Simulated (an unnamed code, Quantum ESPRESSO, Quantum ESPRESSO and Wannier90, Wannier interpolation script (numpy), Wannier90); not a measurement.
# Berry curvature and Hall response of TlCrTe2

Aim: the intrinsic anomalous Hall and Nernst conductivities of TlCrTe2, and how far they are converged.

Calculated with Quantum ESPRESSO and Wannier90; PBE, plane waves, spinors with spin–orbit coupling; Wannier interpolation.

### Step 1. The starting structure

It takes space group P-3m1 (No. 164, trigonal). Conventional cell: a = 4.110 Å, b = 4.110 Å, c = 7.949 Å, α = 90.00°, β = 90.00°, γ = 120.00°. Nearest to Cr lie 6 Te at 2.78 Å. Nearest to Tl lie 6 Te at 3.46 Å. Nearest to Te lie 3 Cr at 2.78 Å and 3 Tl at 3.46 Å. Farther neighbours and most contacts between anions are not listed.

Coordinates:

```cif
data_structure
_symmetry_space_group_name_H-M 'P 1'
_symmetry_Int_Tables_number 1
_cell_length_a 4.1098
_cell_length_b 4.1098
_cell_length_c 7.9489
_cell_angle_alpha 90.000
_cell_angle_beta 90.000
_cell_angle_gamma 120.000
_cell_volume 116.27
loop_
_atom_site_label
_atom_site_type_symbol
_atom_site_fract_x
_atom_site_fract_y
_atom_site_fract_z
_atom_site_occupancy
Cr1 Cr 0.00000 0.00000 0.50000 1
Tl2 Tl 0.00000 0.00000 0.00000 1
Te3 Te 0.66667 0.33333 0.68330 1
Te4 Te 0.33333 0.66667 0.31670 1
```

The cell is taken from the Materials Project. The cell comes from a database of computed structures and need not be a phase that has been made.

### Step 2. SCF on spinors

Anomalous and spin Hall currents need spin–orbit coupling here, so the states are spinors from the start. The run fixes the density and the energy scale for the windows of the Wannier step. With the coupling on, the direction of the moments lowers the symmetry and decides which components may be finite.

Starting order: parallel moments, majority spin along (0.00, 0.00, 1.00).

The input, scf.in:

```
&control
  calculation = 'scf', prefix = 'w', outdir = './tmp', pseudo_dir = './pseudo'
/
&system
  ibrav = 0, nat = 4, ntyp = 3
  ecutwfc = 80
  occupations = 'smearing', smearing = 'mp', degauss = 0.009996
  nbnd = 77
  noncolin = .true., lspinorb = .true.
  starting_magnetization(1) = 0.321, angle1(1) = 0.0000, angle2(1) = 0.0000
/
&electrons
  conv_thr = 1e-09, mixing_beta = 0.4, mixing_mode = 'plain', electron_maxstep = 100
/
CELL_PARAMETERS angstrom
 4.10983299 0.00000000 0.00000000
 -2.05491650 3.55921978 0.00000000
 0.00000000 0.00000000 7.94888338
ATOMIC_SPECIES
 Cr 1.0 Cr.upf
 Tl 1.0 Tl.upf
 Te 1.0 Te.upf
ATOMIC_POSITIONS crystal
 Cr 0.00000000 0.00000000 0.50000000
 Tl 0.00000000 0.00000000 0.00000000
 Te 0.66666667 0.33333333 0.68330262
 Te 0.33333333 0.66666667 0.31669738
K_POINTS automatic
 8 8 4 0 0 0
```

On the command line:

```bash
> OMP_NUM_THREADS=1 mpirun -n 4 pw.x -nk 4 -in scf.in > scf.out
```

The log of the run:

```text
[excerpt: banner, timings and solver notes left out]
Program PWSCF v.7.5 starts
     bravais-lattice index     =            0
     lattice parameter (alat)  =       7.7665  a.u.
     unit-cell volume          =     784.6603 (a.u.)^3
     number of atoms/cell      =            4
     number of atomic types    =            3
     number of electrons       =        59.00
     number of Kohn-Sham states=           77
     kinetic-energy cutoff     =      80.0000  Ry
     charge density cutoff     =     320.0000  Ry
     scf convergence threshold =      1.0E-09
     mixing beta               =       0.4000
     number of iterations used =            8  plain     mixing
     Exchange-correlation= PBE
                           (   1   4   3   4   0   0   0)
     Noncollinear calculation with spin-orbit
     celldm(1)=   7.766459  celldm(2)=   0.000000  celldm(3)=   0.000000
     celldm(4)=   0.000000  celldm(5)=   0.000000  celldm(6)=   0.000000
     crystal axes: (cart. coord. in units of alat)
               a(1) = (   1.000000   0.000000   0.000000 )
               a(2) = (  -0.500000   0.866025   0.000000 )
               a(3) = (   0.000000   0.000000   1.934113 )
     reciprocal axes: (cart. coord. in units 2 pi/alat)
               b(1) = (  1.000000  0.577350 -0.000000 )
               b(2) = (  0.000000  1.154701  0.000000 )
               b(3) = (  0.000000 -0.000000  0.517033 )
     PseudoPot. # 1 for Cr read from file:
     ./pseudo/Cr.upf
     Pseudo is Norm-conserving + core correction, Zval = 14.0
     Generated using ONCVPSP code by D. R. Hamann
     PseudoPot. # 2 for Tl read from file:
     ./pseudo/Tl.upf
     Pseudo is Norm-conserving + core correction, Zval = 13.0
     Generated using ONCVPSP code by D. R. Hamann
     PseudoPot. # 3 for Te read from file:
     ./pseudo/Te.upf
     Pseudo is Norm-conserving + core correction, Zval = 16.0
     Generated using ONCVPSP code by D. R. Hamann
     atomic species   valence    mass     pseudopotential
     Cr               14.00     1.00000     Cr( 1.00)
     Tl               13.00     1.00000     Tl( 1.00)
     Te               16.00     1.00000     Te( 1.00)
     12 Sym. Ops., with inversion, found
   Cartesian axes
     site n.     atom                  positions (alat units)
         1        Cr     tau(   1) = (   0.0000000   0.0000000   0.9670567  )
[... cut ...]
   -27.8388 -27.8376 -27.8334 -27.8321 -27.8295 -27.8288 -27.8109 -27.8104
   -26.3766 -26.3756 -26.3740 -26.3735 -26.3689 -26.3680 -26.3665 -26.3648
   -26.3584 -26.3563 -26.3344 -26.3342  -2.9842  -2.9812  -2.9565  -2.9555
    -1.7723  -1.6943  -1.2220  -1.1331  -0.7975  -0.7950  -0.7433  -0.7391
    -0.5948  -0.5566   3.5638   3.5802   5.3572   5.5922   5.6988   5.8529
     6.7806   7.0398   7.2787   7.5486   7.6268   8.0844   8.1401   8.3104
     8.5467   8.6386   8.9673  10.0780  10.5136  10.8732  11.2946  11.4431
    11.6049  11.7827  12.1138  12.4034  13.0751  13.2569  13.6896  13.8530
    14.3256  14.9776  16.1167  16.2902  16.5846
          k =-0.1250 0.5052-0.1293 (  9496 PWs)   bands (ev):
   -63.2288 -59.8702 -35.0494 -34.7289 -34.3068 -31.5120 -31.1875 -30.9027
   -27.8384 -27.8378 -27.8329 -27.8325 -27.8294 -27.8287 -27.8108 -27.8102
   -26.3762 -26.3758 -26.3740 -26.3735 -26.3688 -26.3674 -26.3658 -26.3650
   -26.3577 -26.3570 -26.3341 -26.3337  -2.9828  -2.9795  -2.9570  -2.9556
    -1.3959  -1.2969  -1.2072  -1.1298  -0.7910  -0.7873  -0.7266  -0.7207
    -0.5385  -0.4955   3.8000   3.8170   4.7270   4.9679   5.8057   5.8865
     6.7300   6.8869   7.1172   7.2942   7.4974   7.6356   7.7951   8.1231
     8.2230   8.2889   8.6502   9.8216  10.2650  10.9239  11.0691  11.2832
    11.5735  11.7303  11.9444  12.4929  12.5302  12.7808  13.6154  13.9376
    14.1131  14.7932  15.5929  15.8734  16.6062
     the Fermi energy is     9.7769 ev
!    total energy              =    -718.63291105 Ry
     estimated scf accuracy    <          2.9E-10 Ry
     smearing contrib. (-TS)   =      -0.00000863 Ry
     internal energy E=F+TS    =    -718.63290242 Ry
     The total energy is F=E-TS. E is the sum of the following terms:
     one-electron contribution =    -359.32573896 Ry
     hartree contribution      =     205.50155901 Ry
     xc contribution           =    -163.10022656 Ry
     ewald contribution        =    -401.70849592 Ry
     total magnetization       =    -0.00     0.00     3.07 Bohr mag/cell
     absolute magnetization    =     3.96 Bohr mag/cell
     convergence has been achieved in  45 iterations
     XML data file, charge density, pseudopotentials, collected wavefunctions
     Called by init_run:
     Called by electrons:
     Called by c_bands:
     Called by *egterg:
     Called by h_psi:
                                        0.00s GPU  (    2503 calls)
     General routines
     Parallel routines
=------------------------------------------------------------------------------=
   JOB DONE.
=------------------------------------------------------------------------------=
=------------------------------------------------------------------------------=
   JOB DONE.
=------------------------------------------------------------------------------=
```

Wall time 28 min (4 MPI ranks of Arm Neoverse V1, shared host); 1.9 h of CPU time.

Numbers from this step:

- Fermi energy: 9.777 eV
- magnetization: 0, 0, 3.07 μB
- absolute magnetization: 3.96 μB

Spin moment in the sphere by atom:

```
atom  x (μB)  y (μB)  z (μB)  size
 Cr1    0.00    0.00    3.19  3.19
 Tl2    0.00    0.00   -0.01  0.01
 Te3    0.00    0.00   -0.13  0.13
 Te4    0.00    0.00   -0.13  0.13
```

The run ends ferromagnetic, in the typed pattern.

### Step 3. Reference path

A path that lies mostly off the mesh serves as the test of the interpolation.

The input, bands.in:

```
&control
  calculation = 'bands', prefix = 'w', outdir = './tmp', pseudo_dir = './pseudo', verbosity = 'low'
/
&system
  ibrav = 0, nat = 4, ntyp = 3
  ecutwfc = 80
  occupations = 'smearing', smearing = 'mp', degauss = 0.009996
  nbnd = 77
  noncolin = .true., lspinorb = .true.
  starting_magnetization(1) = 0.321, angle1(1) = 0.0000, angle2(1) = 0.0000
/
&electrons
  conv_thr = 1e-09, mixing_beta = 0.4, mixing_mode = 'plain', electron_maxstep = 100, diago_full_acc = .true.
/
CELL_PARAMETERS angstrom
 4.10983299 0.00000000 0.00000000
 -2.05491650 3.55921978 0.00000000
 0.00000000 0.00000000 7.94888338
ATOMIC_SPECIES
 Cr 1.0 Cr.upf
 Tl 1.0 Tl.upf
 Te 1.0 Te.upf
ATOMIC_POSITIONS crystal
 Cr 0.00000000 0.00000000 0.50000000
 Tl 0.00000000 0.00000000 0.00000000
 Te 0.66666667 0.33333333 0.68330262
 Te 0.33333333 0.66666667 0.31669738
K_POINTS crystal_b
6
 0.00000000 0.00000000 0.00000000 10
 0.50000000 -0.00000000 0.00000000 10
 0.33333333 0.33333333 0.00000000 10
 0.00000000 0.00000000 0.00000000 10
 0.00000000 0.00000000 0.50000000 10
 0.50000000 -0.00000000 0.50000000 10
```

On the command line:

```bash
> OMP_NUM_THREADS=1 mpirun -n 4 pw.x -nk 4 -in bands.in > bands.out
```

The log of the run:

```text
[excerpt: banner, timings and solver notes left out]
[banner, memory and clock lines left out]
     bravais-lattice index     =            0
     lattice parameter (alat)  =       7.7665  a.u.
     unit-cell volume          =     784.6603 (a.u.)^3
     number of atoms/cell      =            4
     number of atomic types    =            3
     number of electrons       =        59.00
     number of Kohn-Sham states=           77
     kinetic-energy cutoff     =      80.0000  Ry
     charge density cutoff     =     320.0000  Ry
     Exchange-correlation= PBE
[...]
-26.3574 -26.3572 -26.3342 -26.3337  -2.9865  -2.9833  -2.9561  -2.9546
    -1.4271  -1.3325  -1.0938  -0.9905  -0.8108  -0.8072  -0.7296  -0.7263
    -0.5931  -0.5617   3.6768   3.6837   4.4092   4.6657   6.5028   6.7861
     6.8001   6.8225   7.0893   7.6086   7.6350   7.7123   7.9111   8.0240
     8.0548   8.2221   8.2882   9.6527   9.8803  10.5925  10.6744  11.1754
    11.4889  11.5496  12.1126  12.3679  13.4806  13.5624  13.8042  14.0330
    14.1994  14.5296  14.6567  14.8986  16.4550
     XML data file, pseudopotentials, collected wavefunctions
                                        0.00s GPU  (     721 calls)
                                        0.00s GPU  (     721 calls)
```

The job ended after 6.3 min (4 MPI ranks; 25 min of CPU time).

### Step 4. Non-self-consistent run

This interface needs every point of a uniform mesh, without symmetry, and many empty states for the outer window.

The input, nscf.in:

```
&control
  calculation = 'nscf', prefix = 'w', outdir = './tmp', pseudo_dir = './pseudo', verbosity = 'low'
/
&system
  ibrav = 0, nat = 4, ntyp = 3
  ecutwfc = 80
  occupations = 'smearing', smearing = 'mp', degauss = 0.009996
  nbnd = 99
  noncolin = .true., lspinorb = .true.
  starting_magnetization(1) = 0.321, angle1(1) = 0.0000, angle2(1) = 0.0000
  nosym = .true., noinv = .true.
/
&electrons
  conv_thr = 1e-09, mixing_beta = 0.4, mixing_mode = 'plain', electron_maxstep = 100, diago_full_acc = .true.
/
CELL_PARAMETERS angstrom
 4.10983299 0.00000000 0.00000000
 -2.05491650 3.55921978 0.00000000
 0.00000000 0.00000000 7.94888338
ATOMIC_SPECIES
 Cr 1.0 Cr.upf
 Tl 1.0 Tl.upf
 Te 1.0 Te.upf
ATOMIC_POSITIONS crystal
 Cr 0.00000000 0.00000000 0.50000000
 Tl 0.00000000 0.00000000 0.00000000
 Te 0.66666667 0.33333333 0.68330262
 Te 0.33333333 0.66666667 0.31669738
K_POINTS crystal
48
 0.0000000000 0.0000000000 0.0000000000 0.02083333
 0.0000000000 0.0000000000 0.3333333333 0.02083333
 0.0000000000 0.0000000000 0.6666666667 0.02083333
 ... (the rest of the uniform mesh)
```

On the command line:

```bash
> OMP_NUM_THREADS=1 mpirun -n 4 pw.x -nk 4 -in nscf.in > nscf.out
```

The log of the run:

```text
[excerpt: banner, timings and solver notes left out]
[banner, memory and clock lines left out]
     bravais-lattice index     =            0
     lattice parameter (alat)  =       7.7665  a.u.
     unit-cell volume          =     784.6603 (a.u.)^3
     number of atoms/cell      =            4
     number of atomic types    =            3
     number of electrons       =        59.00
     number of Kohn-Sham states=           99
     kinetic-energy cutoff     =      80.0000  Ry
     charge density cutoff     =     320.0000  Ry
[...]
11.5320  11.7134  12.0695  12.2758  12.5482  12.8738  13.2185  13.4330
    15.3389  15.8747  16.3106  16.5708  16.7650  17.1008  17.2314  17.5866
    17.8681  17.9727  18.5253  18.7118  19.4377  19.7862  20.5331  20.5793
    21.1590  21.3596  21.6291  21.9589  22.2286  22.3805  22.4042  22.5469
    22.6946  22.8266  23.5872
     the Fermi energy is     9.8100 ev
     (compare with:     9.7769 eV, computed in scf)
     XML data file, pseudopotentials, collected wavefunctions
                                        0.00s GPU  (    1027 calls)
                                        0.00s GPU  (    1027 calls)
```

Elapsed: 10 min, on 4 MPI ranks.

### Step 5. Overlaps, projections and spin matrices

Overlaps between neighbouring points give spreads and the position operator; the spin matrices serve the spin current.

The input, pw2wan.in:

```
&inputpp
  outdir = './tmp', prefix = 'w', seedname = 'w'
  write_mmn = .true., write_amn = .true., write_spn = .true., spn_formatted = .true.
/
```

On the command line:

```bash
> OMP_NUM_THREADS=1 mpirun -n 4 pw2wannier90.x -in pw2wan.in > pw2wannier90.out
```

The log of the run:

```text
[excerpt: banner, timings and solver notes left out]
[banner, memory and clock lines left out]
     Reading nscf_save data
     ./tmp/w.save/
     IMPORTANT: XC functional enforced from input :
     Exchange-correlation= PBE
                           (   1   4   3   4   0   0   0)
     Any further DFT definition will be discarded
     Please, verify this is what you really want
     Reading collected, re-writing distributed wavefunctions
      Spin CASE ( non-collinear )
  Wannier mode is: standalone
  -----------------
  *** Reading nnkp
  -----------------
[...]
0.000000    0.000000    0.967057  2  1  1    1.000000
[... cut ...]
  *** Compute  A projections
  Number of local k points =       48
  AMN calculated
  ---------------
  *** Compute  M
  ---------------
  Number of local k points =       48
  MMN calculated
  ------------------
  *** Compute  Spin
  ------------------
  Number of local k points =       48
  SPIN calculated
  *** Orbital terms are not computed
  *** SHC terms are not computed
  ----------------
  *** Write bands
  ----------------
  *** Plot info is not printed
  *** Parity info is not printed
  ------------
  *** Stop pp
  ------------
     Internal routines:
     Internal routines:
```

Run time: 86 s. Hardware: 4 MPI ranks; 5.7 min of CPU time.

(Continued in part 2 of 3.)

[Logs and program files are shortened in this print: banners, set-up blocks, solver, clock and traceback lines can be left out without a mark of their own.]

[Logs are printed without paths, hosts, clocks, repeated set-up lines and the standing remarks that a program may print on its own settings, such as how far it seeks lower states.]

[Hosts, paths, dates, database ids (printed as entryN), source tags and the programs' standing remarks are cut or masked in the printed files.]

[Where a cell is said to come from a database of computed structures, the database is the Materials Project.]

[Lattice constants of own cells that a recipe calls measured were typed without a cited source.]
